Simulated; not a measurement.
# S_i (6-fold void) in MgSc2S4 (Fd-3m), charge 0, part 2 of 2

Wanted: the geometry of S_i (6-fold void) at charge 0 in MgSc2S4 (Fd-3m), and the states that it brings. We take a cell of 56 host atoms with 1 S put in.

Plane-wave PAW DFT, PBEsol and LDA; relaxation and single points of a defect supercell.

So far: Set-up; Relaxation, PBEsol.

### 3. Single point

Level of this step: plane-wave PAW DFT, PBEsol; single point of a neutral defect supercell on the structure relaxed with PBEsol.

Defect states can disperse in a cell of this size, so the energy is taken again at a 2×2×2 shifted mesh, on the relaxed structure. This run also reports how far each state near the gap is spread.

The sampling is now a 2×2×2 shifted mesh.

q0.point/input.yaml reads:

```yaml
crystal:
  checkpoint: "../q0.relax.run"
  host: checkpoint
basis:
  ecutwfc: 420
  xc_grid: 2
hamiltonian:
  xc: pbesol
kpoints:
  mp_grid: { grid: [2, 2, 2], shift: [0.5, 0.5, 0.5] }
scf:
  occupations: { method: fermi_dirac, width: 0.01 }
  max_iter: 100
output:
  forces: true
  eigenvalues: true
  charged_corrections:
    epsilon: 6.61
    static_epsilon: 15.67
    defect_position: [0.25, 0.25, 0.007651]
  eigenstates: { localisation: true }
  populations: true
  band_densities: [{ bands: [v1, v1] }, { bands: [c1, c1] }]
  write_density: true
  write_potential: true
  volumetric_format: npy
checkpoint:
  read: "../q0.relax.run"
  write: "../q0.point.run"
  compress: false
  write_wavefunctions: false
  write_every: 100000
```

Started as:

```sh
> dft run input.yaml --threads 4 --pin off --max-ram 14131MiB --backend cpu --events-out ev --progress --plain --runs-dir out
```

Numbers of over 12 decimals in the logs are rounded to 6 here.

Output:

```text
[...]
crystal.checkpoint: the structure is that of <dir>, a `relax` run, at its step 13: its result, under pbesol at a charge of 0 e; 57 atoms read, 0 with a starting moment; crystal.structure_sha256 for this input is
[...]
Crystal: 57 atoms, lattice volume = 1184.527 Å³
Basis set: ecut = 420 eV, 23031 PW (Γ), exchange–correlation on 144×144×144 points (8 copies of the dense FFT grid, shifted against one another)
Bands: 284, of which v1, the nominal top of the filled ones, is band 227 counted from 1 (226 counted from 0)
Symmetry: 1 space group operations
[...]
k-points: 4 of 8 (time reversal used)
[...]
Stability of the state it starts from, as read at its close in the unpolarized treatment: not read negative (Ritz values of 1 − χ₀K, real part plus size of imaginary part, from 1.1 to 1.6, by its mixing steps under no symmetry)
[...]
iter 1 solved again at ethr=1.37e-6 eV; its pass at ethr=3.10e-3 eV (dr2=6.21e-3 eV) is discarded
[...]
SCF iter   7: F=-78381.005028 eV  HF=-78381.005028 eV  |F-HF|=4.02e-9  |Δ(HF+E_count)|=   3.37e-8  Δρ=1.41e-6  dr2=4.07e-8  ethr=2.20e-11  ⟨swp⟩=12.0  Hψ=6811  notcnv=0
SCF 1 converged in 7 iterations: F = -78381.005028 eV  dr2 = 4.07e-8
[...]
SCF converged after 7 iterations
Free energy (F): -78381.005028 eV
[...]
Internal energy: -78381.005028 eV  (E = F + TS)
E sigma→0 (E₀):  -78381.005028 eV
Fermi energy:    7.094576 eV
[...]
--- Forces (eV/Å), atoms counted from 1 ---
  atom   1  Mg    -0.00153663    -0.00397950     0.00045857
  atom   2  Mg    -0.00173692    -0.00121987    -0.00432447
  [... 1 atom left out ...]
  atom   4  Mg    -0.00910509     0.00447220     0.00551612
  atom   5  Mg     0.00067199     0.00556316     0.01359357
  [... 11 atoms left out ...]
  atom  17  Sc     0.02774197    -0.00627252    -0.00770667
  [... 3 atoms left out ...]
  atom  21  Sc     0.01267833     0.03497359     0.02840329
  [... 3 atoms left out ...]
  atom  25  S      0.01568874    -0.03198881    -0.06787929
  [... 3 atoms left out ...]
  atom  29  S     -0.01137020    -0.03812660     0.09847940
  [... 19 atoms left out ...]
  atom  49  S      0.00678927     0.00815332    -0.00685226
  [... 3 atoms left out ...]
  atom  53  S     -0.01893465     0.00068357     0.00004517
  [... 3 atoms left out ...]
  atom  57  S     -0.01377188     0.09944056    -0.02905590
  max |Σ_I F_I| component: 2.44e-5 eV/Å
--- Band table (eV) ---
[...]
[... further k-points left out ...]
--- Löwdin populations: 57 sites ---
  site symbol       q [e]
     0     Mg      8.5585
     1     Mg      8.5585
  [... 1 atom left out ...]
     3     Mg      8.5396
     4     Mg      8.5580
  [... 11 atoms left out ...]
    16     Sc     10.2047
  [... 3 atoms left out ...]
    20     Sc     10.2107
  [... 3 atoms left out ...]
    24      S      6.6612
  [... 3 atoms left out ...]
    28      S      6.3010
  [... 19 atoms left out ...]
    48      S      6.7086
  [... 3 atoms left out ...]
    52      S      6.6775
  [... 3 atoms left out ...]
    56      S      6.3015
  spilling = 0.005175 (of n_electrons = 454.000000)
--- Band densities, each state counted as filled ---
  window                                       electrons  max residual (eV)  cut levels
  bands: [v1, v1]                               2.000000             2.5e-9           0
  bands: [c1, c1]                               2.000000             1.8e-4           0
```

The job ended after 75 s (4 threads of Arm Neoverse V2, shared host; peak memory 5.6 GiB; 4.9 min of CPU time).

The column dr2 measures how far the density is from self-consistency, as an energy; F and HF (Harris–Foulkes) agree once it is small.

Under PBEsol at a 2×2×2 shifted mesh the largest force component on this structure is 0.10 eV/Å.

From eigenstates.tsv, first k-point; energies on the run's zero. The participation number counts the atoms that a state is spread over, of 57; bands count from 0.

| spin | band | energy (eV) | occupation | participation | largest share on | share |
| --- | --- | --- | --- | --- | --- | --- |
| both | 221 | 5.613 | 2.00 | 34.2 | S32 | 0.05 |
| both | 222 | 5.673 | 2.00 | 34.2 | S43 | 0.07 |
| both | 223 | 5.721 | 2.00 | 23.4 | S29 | 0.11 |
| both | 224 | 5.943 | 2.00 | 37.0 | S44 | 0.04 |
| both | 225 | 5.975 | 2.00 | 32.8 | S43 | 0.06 |
| both | 226 | 6.118 | 2.00 | 10.6 | S29 | 0.20 |
| both | 227 | 7.943 | 0.00 | 38.0 | Sc11 | 0.04 |
| both | 228 | 8.124 | 0.00 | 29.4 | Sc16 | 0.06 |
| both | 229 | 8.148 | 0.00 | 23.9 | Sc22 | 0.10 |
| both | 230 | 8.252 | 0.00 | 28.5 | Sc21 | 0.08 |
| both | 231 | 8.279 | 0.00 | 30.4 | Sc17 | 0.06 |

Under PBEsol at the first k-point of a 2×2×2 shifted mesh, the highest filled state is spread over 11 of 57 atoms, and the lowest empty one, 1.83 eV above it, is spread over 38 of 57 atoms.

Valence electrons by atom (Löwdin), nearest atoms first, with the excess over far atoms of the same element, which can also hold differences between inequivalent host sites (the log counts sites from 0):

| atom | distance from the centre (Å) | electrons | excess |
| --- | --- | --- | --- |
| S57 | 1.48 | 6.301 | -0.396 |
| Sc21 | 2.23 | 10.211 | 0.025 |
| S49 | 2.32 | 6.709 | 0.011 |
| S25 | 2.40 | 6.661 | -0.036 |
| S53 | 2.42 | 6.677 | -0.020 |
| Sc17 | 2.45 | 10.205 | 0.019 |
| Mg5 | 2.53 | 8.558 | -0.001 |
| S29 | 3.21 | 6.301 | -0.396 |

Smooth density of the highest filled band in the ab plane at fractional z = 0.008, through the centre, with atoms of Mg and S within 0.45 Å of it.

Values in units of 1e-2 Å⁻³, 13 rows by 16 columns, each cell a mean:
```
0.0 0.0 0.0 0.0 0.0 0.0 0.0 0.0 0.0 0.0 0.0 0.0 0.0 0.0 0.0 0.0
0.0 0.0 0.0 0.0 0.0 0.0 0.0 0.0 0.0 0.0 0.0 0.0 0.0 0.0 0.0 0.0
0.0 0.0 0.0 0.0 0.0 0.0 0.1 0.0 0.0 0.0 0.0 0.0 0.0 0.0 0.0 0.0
0.2 0.1 0.0 0.0 0.0 0.0 0.0 0.0 0.0 0.0 0.0 0.0 0.1 0.1 0.0 0.0
0.4 0.2 0.2 0.2 0.0 0.0 0.1 0.0 0.0 0.0 0.0 0.0 0.1 0.2 0.1 0.1
0.1 0.0 0.2 0.1 0.0 0.0 0.0 0.0 0.0 0.0 0.0 0.0 0.0 0.1 0.0 0.0
0.0 0.0 0.1 0.0 0.0 0.0 0.0 0.0 0.0 0.0 0.0 0.0 0.0 0.0 0.0 0.0
0.0 0.6 0.6 0.2 1.5 2.0 0.3 0.5 0.1 0.0 0.1 0.0 0.0 0.0 0.1 0.0
0.1 0.6 0.4 0.9 7.3 9.0 3.1 3.5 0.5 0.1 0.1 0.1 0.0 0.1 0.1 0.0
0.0 0.1 0.1 0.5 2.9 2.3 3.1 2.7 0.4 0.0 0.1 0.0 0.0 0.0 0.0 0.0
0.0 0.0 0.1 0.0 0.2 0.1 0.3 0.3 0.0 0.1 0.1 0.0 0.0 0.0 0.0 0.0
0.0 0.0 0.1 0.0 0.0 0.0 0.1 0.0 0.1 0.1 0.0 0.0 0.0 0.0 0.0 0.0
0.0 0.0 0.0 0.0 0.0 0.0 0.0 0.0 0.0 0.0 0.1 0.0 0.0 0.0 0.0 0.0
```
Columns run along a (10.6 Å), rows up along b (10.6 Å). Atoms in or near the plane, at fractional coordinates: Mg at (0.00, 0.00), Mg at (0.51, 0.51), S at (0.36, 0.32).

Smooth density of the lowest empty band in the ab plane at fractional z = 0.008, through the centre, with atoms of Mg and S within 0.45 Å of it.

Ten steps, logarithmic in the rise over the least value, from '0' (0.03 × 1e-3 Å⁻³) to '9' (5.78 × 1e-3 Å⁻³), each cell a mean:
```
777751356557999998633543036777
788741356656899988635653036777
777631467764677766456654114677
544312457887544444677653102344
000123456787754455676543210000
223444444566654445555433333221
345555444444332223333333455433
124676643211223322112235565421
554467753124666665420245664234
887457764246787777641246654577
998536664257887767752145545788
998525665346777876752145545789
998626775324666777752145545789
888537776423567777751256644788
666457876445666677640256763566
333567654578754444311356776433
345666433688631111223345666654
444554323577654334454444455544
222333223567665556666544333322
221012234677764445787654310012
655301346777532334578764203556
777521356764567787557764125777
777640356656899999735654136777
877741355557999998733553036777
```
Columns run along a (10.6 Å), rows up along b (10.6 Å). Atoms in or near the plane, at fractional coordinates: Mg at (0.00, 0.00), Mg at (0.51, 0.51), S at (0.36, 0.32).

Electrostatic potential energy in the ab plane at fractional z = 0.008, through the centre, with atoms of Mg and S within 0.45 Å of it. With pseudopotentials it is smooth inside the atoms' cores, unlike the true potential.

Ten even steps from '0' (-22 eV) to '9' (11 eV), each cell a mean:
```
005899999999999999999999998720
357899999988899998889999999864
888999999887889998788999999988
999999999887889998888999999999
999999999988899999999999999999
999999999999999999999999999999
999999999999999999999999999999
998889999999999999999999988899
988788999999999889999999988889
988788999999886667899999987889
998889999999851005799999988899
999999999999730002789999999999
999999999999741004799999999999
998888999988876557899999988889
998888999743588889999999887789
998888998200069999999999887889
999999997200069999999999988899
999999998632589999999999999999
999999999888899999999999999999
999999999988999998888999999999
999999999988899998778999999999
778999999888889988788999999887
136899999988899998889999999752
004899999999999999999999998610
```
Columns run along a (10.6 Å; values clipped at the 3rd and 97th percentile), rows up along b (10.6 Å). Atoms in or near the plane, at fractional coordinates: Mg at (0.00, 0.00), Mg at (0.51, 0.51), S at (0.36, 0.32).

### 4. Single point, LDA

LDA on the same structure is run to see how far the result rests on the functional, though not on the errors that semilocal functionals share; the sampling changes too, to one point at (¼, ¼, ¼), so differences hold both changes. This run also reports how far each state near the gap is spread.

The sampling is now one point at (¼, ¼, ¼).

q0.lda/input.yaml, as its differences from q0.point/input.yaml of step 3:

```diff
@@ -7,5 +7,5 @@
 hamiltonian:
-  xc: pbesol
+  xc: lda
 kpoints:
-  mp_grid: { grid: [2, 2, 2], shift: [0.5, 0.5, 0.5] }
+  mp_grid: { grid: [1, 1, 1], shift: [0.25, 0.25, 0.25] }
 scf:
@@ -27,4 +27,3 @@
 checkpoint:
-  read: "../q0.relax.run"
-  write: "../q0.point.run"
+  write: "../q0.lda.run"
   compress: false
```

Output:

```text
[...]
Crystal: 57 atoms, lattice volume = 1184.527 Å³
Basis set: ecut = 420 eV, 23031 PW (Γ), exchange–correlation on 144×144×144 points (8 copies of the dense FFT grid, shifted against one another)
Bands: 284, of which v1, the nominal top of the filled ones, is band 227 counted from 1 (226 counted from 0)
Symmetry: 1 space group operations
[...]
k-points: 1
[...]
SCF iter   1: F=—  HF=-77434.374585 eV  |F-HF|=—  |Δ(HF+E_count)|=         —  Δρ=6.65e-3  dr2=6.82e-1  ethr=1.77e-3  ⟨swp⟩=6.0  Hψ=1021  notcnv=0  defer=9
[...]
SCF iter   9: F=-77434.182009 eV  HF=-77434.182009 eV  |F-HF|=2.69e-8  |Δ(HF+E_count)|=   3.84e-8  Δρ=1.28e-6  dr2=3.43e-8  ethr=2.20e-11  ⟨swp⟩=15.0  Hψ=2012  notcnv=0
SCF 1 converged in 9 iterations: F = -77434.182009 eV  dr2 = 3.43e-8
[...]
SCF converged after 9 iterations
Free energy (F): -77434.182009 eV
[...]
[... 3 atoms left out ...]
  atom  53  S     -0.03086399     0.03614971    -0.04278100
  [... 3 atoms left out ...]
  atom  57  S     -0.04572314    -0.00013357    -0.07544429
  max |Σ_I F_I| component: 2.43e-5 eV/Å
--- Band table (eV) ---
[...]
--- Löwdin populations: 57 sites ---
  site symbol       q [e]
     0     Mg      8.5683
     1     Mg      8.5683
  [... 1 atom left out ...]
     3     Mg      8.5478
     4     Mg      8.5679
  [... 11 atoms left out ...]
    16     Sc     10.2286
  [... 3 atoms left out ...]
    20     Sc     10.2350
  [... 3 atoms left out ...]
    24      S      6.6436
  [... 3 atoms left out ...]
    28      S      6.2953
  [... 19 atoms left out ...]
    48      S      6.6933
  [... 3 atoms left out ...]
    52      S      6.6612
  [... 3 atoms left out ...]
    56      S      6.2957
  spilling = 0.005199 (of n_electrons = 454.000000)
--- Band densities, each state counted as filled ---
  window                                       electrons  max residual (eV)  cut levels
  bands: [v1, v1]                               2.000000             1.9e-9           0
  bands: [c1, c1]                               2.000000             1.3e-4           0
[key lines of the parts left out:]
Fermi energy:    6.831586 eV
```

Elapsed: 22 s, on 4 threads; peak memory 1.9 GiB.

Under LDA at one point at (¼, ¼, ¼) the largest force component on this structure is 0.08 eV/Å.

Under LDA at one point at (¼, ¼, ¼), the highest filled state is spread over 11 of 57 atoms, and the lowest empty one, 1.75 eV above it, is spread over 38 of 57 atoms.

Smooth density of the highest filled band in the ab plane at fractional z = 0.008, through the centre, with atoms of Mg and S within 0.45 Å of it.

Ten even steps from '_' (0.00 Å⁻³) to '@' (0.13 Å⁻³), each cell a mean:
```
____________________________________________________________
____________________________________________________________
____________________________________________________________
____________________________________________________________
____________________________________________________________
____________________________________________________________
____________________________________________________________
____________________________________________________________
____________________________________________________________
____________________________________________________________
____________________________________________________________
____________________________________________________________
____________________________________________________________
____________________________________________________________
________________::==::____..________________________________
______________::++@@**..----..______________________________
______________::++@@==..++++::______________________________
______________..::--..__--::..______________________________
____________________________________________________________
____________________________________________________________
____________________________________________________________
____________________________________________________________
____________________________________________________________
____________________________________________________________
```
Columns run along a (10.6 Å), rows up along b (10.6 Å). Atoms in or near the plane, at fractional coordinates: Mg at (0.00, 0.00), Mg at (0.51, 0.51), S at (0.36, 0.32).

From the caveats of place-levels on the PBEsol run of this state at a 2×2×2 shifted mesh, each cut to its opening words:

- charge 0: its displacements don't fall off away from the defect: farther atoms stand 0.035 Å off the host's places

### 5. Summary of results

- charge: 0
- total moment: none, the run has no spin polarisation
- energy gained in the first finished relaxation of this state as set up: 5.33 eV, from the start as set up
- largest displacement from the places given at the start (PBEsol): 1.47 Å
- neighbours of S57 (PBEsol): S 2.13, Sc 2.52, Mg 2.56, Sc 2.61, S 2.83, S 3.24, Mg 3.30 Å
- highest filled state at the first k-point (PBEsol, 2×2×2 shifted mesh): spread over 11 of 57 atoms
- lowest empty state at the first k-point (PBEsol, 2×2×2 shifted mesh): 1.83 eV above it, spread over 38 of 57 atoms
- highest filled state at the first k-point (LDA, one point at (¼, ¼, ¼)): spread over 11 of 57 atoms
- lowest empty state at the first k-point (LDA, one point at (¼, ¼, ¼)): 1.75 eV above it, spread over 38 of 57 atoms

What this shows: At charge 0 the cell relaxes by 5.33 eV from its start (a figure that depends in part on that start) in its first finished relaxation; after the last one (PBEsol) atoms stand up to 1.47 Å from the places given at the start; at the first k-point (PBEsol, 2×2×2 shifted mesh) the highest filled state is spread over 11 of 57 atoms and the lowest empty one lies 1.83 eV above it. place-levels (PBEsol) holds charge 0 at 0 μB, and puts (+1/0) at 0.03 eV and (0/−1) at 1.48 eV (with band filling) above the valence top, with a gap of 1.46 eV. The energy fell by 5.333 eV from the randomly displaced start; against the sites as typed, S57 ends farthest off, by 1.47 Å, once the mean shift is taken out. S57 ends 1.48 Å from where it was put, so the defect's name tells the start alone. Keep in mind (PBEsol results): PBEsol makes the gap too small and tends to spread out bound carriers.

[Logs are printed without paths, hosts, clocks, repeated set-up lines and the standing remarks that a program may print on its own settings, such as how far it seeks lower states.]

[Hosts, paths, dates, database ids (printed as entryN), source tags and the programs' standing remarks are cut or masked in the printed files.]

[A defect's name tells the site on which it was built; relaxed atoms can leave that site.]

[For some hosts the program warned that the k-mesh of the response run may be too coarse for force constants and the static dielectric constant; such warnings are not shown here.]
